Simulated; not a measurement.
**Carriers in SiO2**

Aim: where do the bands of SiO2 have their extrema, how heavy are electrons and holes, and what Seebeck coefficient follows?

Method: DFT PBEsol, scalar-relativistic, plane waves, PAW; PAW set soft_1.

### Step 1. The starting structure

Symmetry: Imma, No. 74, orthorhombic system. Conventional cell: a = 5.247 Å, b = 9.554 Å, c = 8.883 Å, α = 90.00°, β = 90.00°, γ = 90.00°. Si has 4 O at 1.60 to 1.61 Å nearest. Nearest to O lie 2 Si at 1.61 Å. O has 2 Si at 1.61 Å nearest. Nearest to O lie 2 Si at 1.60 Å. Farther neighbours and most contacts between anions are not listed.

### Step 2. A first look on a coarse mesh

A coarse mesh with broad smearing shows cheaply whether there is a gap and how far the cell is from rest. The later settings follow from it.

input.yaml reads:

```yaml
crystal:
  lattice:
    - [-2.62333646, 4.776753505, 4.441674725]
    - [2.62333646, -4.776753505, 4.441674725]
    - [2.62333646, 4.776753505, -4.441674725]
  atoms:
    - { symbol: Si, position: [0.9295488, 0.84494489, 0.08460391] }
    - { symbol: Si, position: [0.73965902, 0.15505511, 0.58460391] }
    - { symbol: Si, position: [0.0704512, 0.15505511, 0.91539609] }
    - { symbol: Si, position: [0.26034098, 0.84494489, 0.41539609] }
    - { symbol: O, position: [0.13068887, 0.88068887, 0.25] }
    - { symbol: O, position: [0.86931113, 0.11931113, 0.75] }
    - { symbol: O, position: [0.79317541, 0.5, 0.79317541] }
    - { symbol: O, position: [0.20682459, 0.0, 0.70682459] }
    - { symbol: O, position: [0.20682459, 0.5, 0.20682459] }
    - { symbol: O, position: [0.79317541, 0.0, 0.29317541] }
    - { symbol: O, position: [0.0, 0.0, 0.0] }
    - { symbol: O, position: [0.5, 0.0, 0.5] }
kpoints:
  mp_grid: { grid: [4, 4, 4] }
hamiltonian:
  xc: pbesol
  pseudopotentials: { kind: paw, paw: { folder: soft_1 }, xc_functional: pbe }
scf:
  occupations: { method: gaussian, width: 0.1 }
output:
  forces: true
  stress: true
  eigenvalues: true
basis:
  ecutwfc: 600.0
```

Run with:

```bash
$ dft run input.yaml --threads 4 --pin off --max-ram 16384MiB --backend cpu --events-out ev --progress --plain --runs-dir out
```

Numbers of over 12 decimals in the logs are rounded to 6 here.

The log of the run:

```text
Engine: dft, aarch64-unknown-linux-gnu
Pseudopotentials: kind: paw
Pseudopotential: Si, paw, valence charge 4, recommended cutoff 420 eV (normal), soft_1/Si.paw
Pseudopotential: O, paw, valence charge 6, recommended cutoff 420 eV (normal), soft_1/O.paw
Functional definition: PBEsol
  exchange = pbesol_x
  correlation = pbesol_c
Crystal: 12 atoms, lattice volume = 222.635 Å³
Basis set: ecut = 600 eV, 7429 PW (Γ), exchange–correlation on 120×120×120 points (8 copies of the dense FFT grid, shifted against one another)
Bands: 44, of which v1, the nominal top of the filled ones, is band 32 counted from 1 (31 counted from 0)
Symmetry: 8 space group operations
Space group: Imma (ITA 74), of the structure as read, at distance tolerance 6.1e-5 Å
k-points: 18 of 64
Non-local potential: Si, projectors of the file, l = 0: 2, l = 1: 2, l = 2: 1
Non-local potential: O, projectors of the file, l = 0: 2, l = 1: 2, l = 2: 1
PAW form: soft (Blöchl's): semilocal exchange-correlation on the pseudo side does not see the compensation charge
PAW frozen core: Si, regenerated for the run's functional, and the local potential with it (the file was generated under x = pbe(κ = 0.804, μ = 0.219515), c = pbe(β = 0.066725))
PAW frozen core: O, regenerated for the run's functional, and the local potential with it (the file was generated under x = pbe(κ = 0.804, μ = 0.219515), c = pbe(β = 0.066725))
PAW one-centre angular grid: Si, 110 points (default); XC on 64 Gauss nodes
PAW one-centre angular grid: O, 110 points (default); XC on 64 Gauss nodes
Initial density: superposition of atomic densities (chi_scale 0.1, normalization cell, long waves kept (reshape's long-wave potential 0.04 eV rms))
Initial wavefunctions: pseudopotential atomic-orbital guess
Functional: x = pbesol(κ = 0.804, μ = 0.123457), c = pbesol(β = 0.046)
SCF iter   1: F=—  HF=-6993.068955 eV  |F-HF|=—  |Δ(HF+E_count)|=         —  Δρ=1.06e-1  dr2=2.29e1  ethr=3.10e-3  ⟨swp⟩=7.6  Hψ=4198  notcnv=0  defer=9
preconditioner: auto → Resta (q_TF=auto, 2.216 Å⁻¹)  ε∞=2.2  [insulator: Δε(μ)=7.386 eV  Ē_g=17.926 eV  σ=0.100 eV  W_gap=1.00  n_scr=40 (ndim 8)  ℏωp=19.9 eV  f_vac=0.295  D(μ)=0.00/eV (n_scr^D=0)  ε∞_Penn≈2.2]
SCF iter   2: F=—  HF=-6986.635604 eV  |F-HF|=—  |Δ(HF+E_count)|=    6.43e0  Δρ=3.78e-2  dr2=1.29e0  ethr=3.10e-3  ⟨swp⟩=4.6  Hψ=2154  notcnv=0  defer=116
SCF iter   3: F=—  HF=-6986.450895 eV  |F-HF|=—  |Δ(HF+E_count)|=   1.85e-1  Δρ=1.69e-2  dr2=3.94e-1  ethr=2.02e-3  ⟨swp⟩=3.1  Hψ=1202  notcnv=0  defer=44
automatic band count: iteration 3 solves 40 bands in place of 44: the levels show a gap, and the empty bands left out lie too high to hold charge; the band table lists the bands solved (type scf.n_extra_bands for more)
SCF iter   4: F=—  HF=-6986.421779 eV  |F-HF|=—  |Δ(HF+E_count)|=   2.91e-2  Δρ=1.35e-3  dr2=5.92e-3  ethr=6.15e-4  ⟨swp⟩=3.9  Hψ=1408  notcnv=0  defer=44
SCF iter   5: F=—  HF=-6986.429477 eV  |F-HF|=—  |Δ(HF+E_count)|=   7.70e-3  Δρ=1.00e-3  dr2=1.79e-3  ethr=9.25e-6  ⟨swp⟩=2.0  Hψ=1344  notcnv=0  defer=50
SCF iter   6: F=—  HF=-6986.429407 eV  |F-HF|=—  |Δ(HF+E_count)|=   7.00e-5  Δρ=3.65e-4  dr2=2.50e-4  ethr=2.79e-6  ⟨swp⟩=2.0  Hψ=1218  notcnv=0  defer=32
automatic band count: iteration 6 solves 39 bands in place of 40: the levels show a gap, and the empty bands left out lie too high to hold charge; the band table lists the bands solved (type scf.n_extra_bands for more)
SCF iter   7: F=—  HF=-6986.429401 eV  |F-HF|=—  |Δ(HF+E_count)|=   5.38e-6  Δρ=5.71e-5  dr2=8.12e-6  ethr=3.90e-7  ⟨swp⟩=2.0  Hψ=1125  notcnv=0  defer=32
SCF iter   8: F=—  HF=-6986.429484 eV  |F-HF|=—  |Δ(HF+E_count)|=   8.23e-5  Δρ=1.52e-5  dr2=4.41e-7  ethr=1.27e-8  ⟨swp⟩=2.1  Hψ=1176  notcnv=0  defer=32
SCF iter   9: F=—  HF=-6986.429483 eV  |F-HF|=—  |Δ(HF+E_count)|=   5.62e-7  Δρ=1.07e-5  dr2=1.92e-7  ethr=1.56e-10  ⟨swp⟩=15.4  Hψ=4548  notcnv=0
SCF iter  10: F=-6986.429483 eV  HF=-6986.429483 eV  |F-HF|=8.96e-9  |Δ(HF+E_count)|=   7.04e-8  Δρ=2.15e-6  dr2=9.09e-9  ethr=1.56e-10  ⟨swp⟩=6.6  Hψ=3262  notcnv=0
SCF 1 converged in 10 iterations: F = -6986.429483 eV  dr2 = 9.09e-9
  greatest PAW one-centre occupation: 0.858 electrons in one spin orbital (limit 2), on the O atom at site 9 (counted from 0), in its partial waves of l = 0
SCF converged after 10 iterations
Free energy (F): -6986.429483 eV
Harris-Foulkes:  -6986.429483 eV  (|F-HF|=8.96e-9)
Internal energy: -6986.429483 eV  (E = F + TS)
E sigma→0 (E₀):  -6986.429483 eV
Fermi energy:    2.180289 eV
--- Per-component energies (eV) ---
  E_band       = -489.528820
  E_kinetic    = 1552.553345
  E_local      = -6040.810266  (includes V_loc(G=0)·N_el)
  E_nonlocal   = 512.337610
  E_hartree    = 2387.612021
  E_xc         = -793.157472
  E_vxc        = -921.919989  (∫ρ·V_xc dr)
  E_paw        = -3257.981846  (= ΣΔE_a)
  E_vpaw       = -366.914155  (= ΣTr[D̂ρ^β])
  E_aug_tail   = 0.001631  (compensation charges beyond the density's cutoff)
  E_ewald      = -1347.393053
  E_core_change = 0.408546  (= ΣΔE_core)
  E_smearing   = -0.000000  (= −TS)
  E_closure    = 0.000000  (closes the sum)
  Σ components = -6986.429483   (vs F -6986.429483, Δ=0.00e0)
--- Forces (eV/Å), atoms counted from 1 ---
  atom   1  Si     0.00000000     0.12168900    -0.07345694
  atom   2  Si     0.00000000     0.12168900     0.07345694
  atom   3  Si     0.00000000    -0.12168900     0.07345694
  atom   4  Si     0.00000000    -0.12168900    -0.07345694
  atom   5  O      0.00000000     0.00000000     0.16543950
  atom   6  O      0.00000000     0.00000000    -0.16543950
  atom   7  O      0.00000000    -0.20428899     0.00000000
  atom   8  O     -0.00000000     0.20428899     0.00000000
  atom   9  O      0.00000000     0.20428899     0.00000000
  atom  10  O     -0.00000000    -0.20428899     0.00000000
  atom  11  O      0.00000000     0.00000000     0.00000000
  atom  12  O      0.00000000     0.00000000     0.00000000
  max |Σ_I F_I| component: 5.55e-17 eV/Å
--- Stress (GPa, compression-positive) ---
        1.707630       0.000000       0.000000
        0.000000       1.742874       0.000000
        0.000000       0.000000       1.820934
  P = ⅓ Tr σ = 1.7571 GPa (17.571 kbar)
--- Band table (eV; the first three rows and the last of 18) ---
  k-point 0: bands = [... 28 lower, -1.6637, -1.3186, -1.0224, -0.6051, 4.9657, 8.0160, 8.1154, 8.2766, ... 3 higher]
  k-point 1: bands = [... 28 lower, -1.7400, -1.4004, -0.9404, -0.9163, 5.6410, 8.0181, 8.2753, 8.4889, ... 3 higher]
  k-point 2: bands = [... 28 lower, -1.5771, -1.5771, -0.9941, -0.9941, 7.1777, 7.1777, 8.4042, 8.4042, ... 3 higher]
  k-point 17: bands = [... 28 lower, -1.1624, -0.8382, -0.8068, -0.6285, 6.9053, 6.9242, 7.2816, 7.3349, ... 3 higher]
```

Wall time 9.8 s (4 threads of Arm Neoverse V1, shared host); peak memory 0.84 GiB; 32 s of CPU time.

Numbers from this step:

| Item | Value |
| --- | --- |
| free energy | -6986.4295 eV |
| pressure | 1.757 GPa |
| energy per atom | -582.2025 eV |
| volume per atom | 18.55 Å³/atom |
| VBM k | 0, 0, 0 |
| CBM k | 0, 0, 0 |
| gap on the ground-state mesh | 5.571 eV |
| direct gap on the ground-state mesh | 5.571 eV |

Force by atom:

```csv
atom,x (eV/Å),y (eV/Å),z (eV/Å),size
Si1,0.000,0.122,-0.073,0.142
Si2,0.000,0.122,0.073,0.142
Si3,0.000,-0.122,0.073,0.142
Si4,0.000,-0.122,-0.073,0.142
O5,0.000,0.000,0.165,0.165
O6,0.000,0.000,-0.165,0.165
O7,0.000,-0.204,0.000,0.204
O8,0.000,0.204,0.000,0.204
O9,0.000,0.204,0.000,0.204
O10,0.000,-0.204,0.000,0.204
O11,0.000,0.000,0.000,0.000
O12,0.000,0.000,0.000,0.000
```

The cell starts compressed (1.8 GPa), and the mesh shows a gap of 5.57 eV.

### Step 3. Relaxing the structure

Band edges move by tens of meV for each per cent of volume, so cell and ions are relaxed before anything is read from the bands.

input.yaml, as its differences from that of step 2:

```diff
@@ -24,3 +24,3 @@
 scf:
-  occupations: { method: gaussian, width: 0.1 }
+  occupations: { method: gaussian, width: 0.02 }
 output:
@@ -31 +31,6 @@
   ecutwfc: 600.0
+relax:
+  adjacent_minimum: "off"
+  f_tol: 0.005
+  max_steps: 80
+  cell: { stress_tol: 0.05 }
```

The log of the run:

```text
[...]
Crystal: 12 atoms, lattice volume = 222.635 Å³
Basis set: ecut = 600 eV, 7429 PW (Γ), exchange–correlation on 120×120×120 points (8 copies of the dense FFT grid, shifted against one another)
Bands: 44, of which v1, the nominal top of the filled ones, is band 32 counted from 1 (31 counted from 0)
Symmetry: 8 space group operations
[...]
k-points: 18 of 64
[...]
SCF iter   1: F=—  HF=-6993.067864 eV  |F-HF|=—  |Δ(HF+E_count)|=         —  Δρ=1.06e-1  dr2=2.29e1  ethr=3.10e-3  ⟨swp⟩=7.3  Hψ=3949  notcnv=0  defer=13
[...]
SCF iter  10: F=-6986.429483 eV  HF=-6986.429483 eV  |F-HF|=1.58e-8  |Δ(HF+E_count)|=   7.34e-8  Δρ=2.61e-6  dr2=1.32e-8  ethr=1.56e-10  ⟨swp⟩=6.8  Hψ=3553  notcnv=0
SCF 1 converged in 10 iterations: F = -6986.429483 eV  dr2 = 1.32e-8
[...]
relax step   1: F+E_penalty+E_count = -6986.42948289 eV  Δ(F+E_penalty+E_count) = +0.000e0 eV  max|allowed force component| = 2.043e-1 eV/Å  Δτ_max = 0.0000 Å  P = +1.757 GPa  Ω = 222.635 Å³  (10 SCF iters, dr2 threshold 1.00e-7 eV, accepted)
Crystal: 12 atoms, lattice volume = 223.901 Å³
Basis set: ecut = 600 eV, 7477 PW (Γ), exchange–correlation on 120×120×120 points (8 copies of the dense FFT grid, shifted against one another)
[...]
iter 1 solved again at ethr=5.66e-6 eV; its pass at ethr=3.10e-3 eV (dr2=3.62e-3 eV) is discarded
[...]
SCF iter   5: F=-6986.441224 eV  HF=-6986.441224 eV  |F-HF|=1.03e-7  |Δ(HF+E_count)|=   1.05e-6  Δρ=1.07e-5  dr2=1.88e-7  ethr=1.87e-9  ⟨swp⟩=10.9  Hψ=4531  notcnv=0
SCF 2 converged in 5 iterations: F = -6986.441224 eV  dr2 = 1.88e-7
relax step   2: F+E_penalty+E_count = -6986.44122377 eV  Δ(F+E_penalty+E_count) = -1.174e-2 eV  max|allowed force component| = 1.408e-1 eV/Å  Δτ_max = 0.0010 Å  P = +0.942 GPa  Ω = 223.901 Å³  energy of the carried Pulay correction = -1.235e-4 eV  (5 SCF iters, dr2 threshold 1.20e-6 eV, accepted)
Crystal: 12 atoms, lattice volume = 225.392 Å³
Basis set: ecut = 600 eV, 7537 PW (Γ), exchange–correlation on 120×120×120 points (8 copies of the dense FFT grid, shifted against one another)
[...]
SCF iter   5: F=-6986.447001 eV  HF=-6986.447001 eV  |F-HF|=8.22e-8  |Δ(HF+E_count)|=   1.74e-6  Δρ=1.17e-5  dr2=2.30e-7  ethr=1.87e-9  ⟨swp⟩=10.9  Hψ=4548  notcnv=0
the search or the solves at the SCF's close seem to have found levels that the self-consistency loop had missed (the run counts 1). By its estimate they hold under 1e-12 electrons; where the run keeps them, the occupations were computed again with them
SCF 3 converged in 5 iterations: F = -6986.447001 eV  dr2 = 2.30e-7
relax step   3: F+E_penalty+E_count = -6986.44700062 eV  Δ(F+E_penalty+E_count) = -5.777e-3 eV  max|allowed force component| = 5.291e-2 eV/Å  Δτ_max = 0.0026 Å  P = -0.032 GPa  Ω = 225.392 Å³  energy of the carried Pulay correction = -2.681e-4 eV  (5 SCF iters, dr2 threshold 1.20e-6 eV, accepted)
[...]
relax step   4: F+E_penalty+E_count = -6986.44736578 eV  Δ(F+E_penalty+E_count) = -3.652e-4 eV  max|allowed force component| = 3.476e-2 eV/Å  Δτ_max = 0.0013 Å  P = -0.067 GPa  Ω = 225.382 Å³  energy of the carried Pulay correction = -2.671e-4 eV  (4 SCF iters, dr2 threshold 1.75e-7 eV, accepted)
[...]
relax step   5: F+E_penalty+E_count = -6986.44778949 eV  Δ(F+E_penalty+E_count) = -4.237e-4 eV  max|allowed force component| = 2.259e-3 eV/Å  Δτ_max = 0.0035 Å  P = -0.022 GPa  Ω = 225.120 Å³  energy of the carried Pulay correction = -2.418e-4 eV  (5 SCF iters, dr2 threshold 7.55e-8 eV, accepted)
[...]
SCF iter   6: F=-6986.448035 eV  HF=-6986.448035 eV  |F-HF|=8.05e-10  |Δ(HF+E_count)|=   1.11e-7  Δρ=9.11e-8  dr2=1.71e-11  ethr=1.00e-12  ⟨swp⟩=6.1  Hψ=3448  notcnv=0
SCF 6 converged in 6 iterations: F = -6986.448035 eV  dr2 = 1.71e-11
relax step   6: F+E_penalty+E_count = -6986.44803475 eV  Δ(F+E_penalty+E_count) = -2.453e-4 eV  max|allowed force component| = 2.215e-3 eV/Å  Δτ_max = 0.0000 Å  P = -0.021 GPa  Ω = 225.120 Å³  stress off target by 3.00e-2 GPa  SCF on the basis re-selected at this cell (its energy is not comparable with the rows above)  (6 SCF iters)
basis re-selected at this cell: Δ(F+E_penalty+E_count) = -2.453e-4 eV, ΔP = +0.000 GPa vs the last step (what re-selecting the basis moved, of the pressure what is left beyond the Pulay correction that the steps carried, after the strain that the cell walked since its last selection, with what the two solves' SCF thresholds leave and, on support functions, any second-order correction that the steps lacked; it is no m [...]
SCF converged after 6 iterations
Free energy (F): -6986.448035 eV
[...]
Internal energy: -6986.448035 eV  (E = F + TS)
E sigma→0 (E₀):  -6986.448035 eV
Fermi energy:    2.084383 eV
[...]
--- Forces (eV/Å), atoms counted from 1 ---
  atom   1  Si     0.00000000    -0.00172446     0.00017779
  atom   2  Si     0.00000000    -0.00172446    -0.00017779
  atom   3  Si     0.00000000     0.00172446    -0.00017779
  atom   4  Si     0.00000000     0.00172446     0.00017779
  atom   5  O      0.00000000     0.00000000     0.00221493
  atom   6  O      0.00000000     0.00000000    -0.00221493
  atom   7  O     -0.00000000     0.00075106    -0.00000000
  atom   8  O      0.00000000    -0.00075106     0.00000000
  atom   9  O      0.00000000    -0.00075106    -0.00000000
  atom  10  O     -0.00000000     0.00075106    -0.00000000
  atom  11  O      0.00000000     0.00000000     0.00000000
  atom  12  O      0.00000000     0.00000000     0.00000000
  max |Σ_I F_I| component: 4.34e-19 eV/Å
--- Stress (GPa, compression-positive) ---
       -0.026136       0.000000       0.000000
        0.000000      -0.029978       0.000000
        0.000000       0.000000      -0.008242
  P = ⅓ Tr σ = -0.0215 GPa (-0.215 kbar)
--- Band table (eV; the first three rows and the last of 18) ---
  k-point 0: bands = [... 28 lower, -1.7336, -1.3790, -1.1239, -0.6664, 4.8352, 7.8892, 7.8951, 8.0577, ... 8 higher]
  k-point 1: bands = [... 28 lower, -1.7950, -1.4752, -1.0112, -0.9967, 5.5116, 7.9069, 8.1034, 8.2896, ... 8 higher]
  k-point 2: bands = [... 28 lower, -1.6192, -1.6192, -1.0820, -1.0820, 7.0498, 7.0498, 8.2650, 8.2650, ... 8 higher]
  k-point 17: bands = [... 28 lower, -1.2303, -0.9188, -0.9092, -0.6864, 6.7060, 6.7516, 7.1505, 7.2687, ... 8 higher]
--- Relaxed structure (5 steps of the walk, 5 accepted, 1 SCFs on fresh bases) ---
  F+E_penalty+E_count = -6986.44803475 eV   max|allowed force component| = 2.215e-3 eV/Å   (the final SCF, on the basis selected at the relaxed cell)
  cell:  # Å, volume = 225.1204 Å³
    - [-2.632756, 4.796147, 4.457094]
    - [2.632756, -4.796147, 4.457094]
    - [2.632756, 4.796147, -4.457094]
  atoms:
    - { symbol: Si, position: [0.929577, 0.844797, 0.084780] }
    - { symbol: Si, position: [0.739983, 0.155203, 0.584780] }
    - { symbol: Si, position: [0.070423, 0.155203, 0.915220] }
    - { symbol: Si, position: [0.260017, 0.844797, 0.415220] }
    - { symbol: O, position: [0.131572, 0.881572, 0.25] }
    - { symbol: O, position: [0.868428, 0.118428, 0.75] }
    - { symbol: O, position: [0.792319, 0.500000, 0.792319] }
    - { symbol: O, position: [0.207681, 0.0, 0.707681] }
    - { symbol: O, position: [0.207681, 0.5, 0.207681] }
    - { symbol: O, position: [0.792319, -5.551115123125783e-17, 0.292319] }
    - { symbol: O, position: [0, 0, 0] }
    - { symbol: O, position: [0.5, 0, 0.5] }
```

The job ended after 38 s (4 threads; peak memory 0.88 GiB).

Step by step:

```
step  energy less that of the first step (eV)  largest force component (eV/Å)  pressure (GPa)  volume (Å³)
   1                                   0.0000                          0.2043            1.76       222.64
   2                                  -0.0117                          0.1408            0.94       223.90
   3                                  -0.0175                          0.0529           -0.03       225.39
   4                                  -0.0179                          0.0348           -0.07       225.38
   5                                  -0.0183                          0.0023           -0.02       225.12
  6*                                  -0.0186                          0.0022           -0.02       225.12
```

Relaxation steps marked * repeat the geometry before them on a plane-wave basis chosen anew for their cell, so energy and pressure can jump there.

Forces are held to the 8 operations that the run works with; a distortion that breaks them can't arise in this run.

```csv
"conventional cell, symmetrised",before,after,change
a (Å),5.247,5.266,+0.4 %
b (Å),9.554,9.592,+0.4 %
c (Å),8.883,8.914,+0.3 %
volume (Å³/atom),18.55,18.76,+1.1 %
```

Numbers from this step:

```yaml
free_energy: -6986.4480 eV
pressure: -0.02145 GPa
energy_per_atom: -582.2040 eV
volume_per_atom: 18.76 Å³/atom
gap_on_the_ground_state_mesh: 5.502 eV
direct_gap_on_the_ground_state_mesh: 5.502 eV
```

The relaxation ends with a largest force component of 0.0022 eV/Å and a pressure of -0.02 GPa.

(Continued in part 2 of 4.)

[Launcher and loader lines and one remark on files are left out of these logs.]

[Logs are printed without paths, hosts, clocks, repeated set-up lines and the standing remarks that a program may print on its own settings, such as how far it seeks lower states.]

[Hosts, paths, dates, database ids (printed as entryN), source tags and the programs' standing remarks are cut or masked in the printed files.]
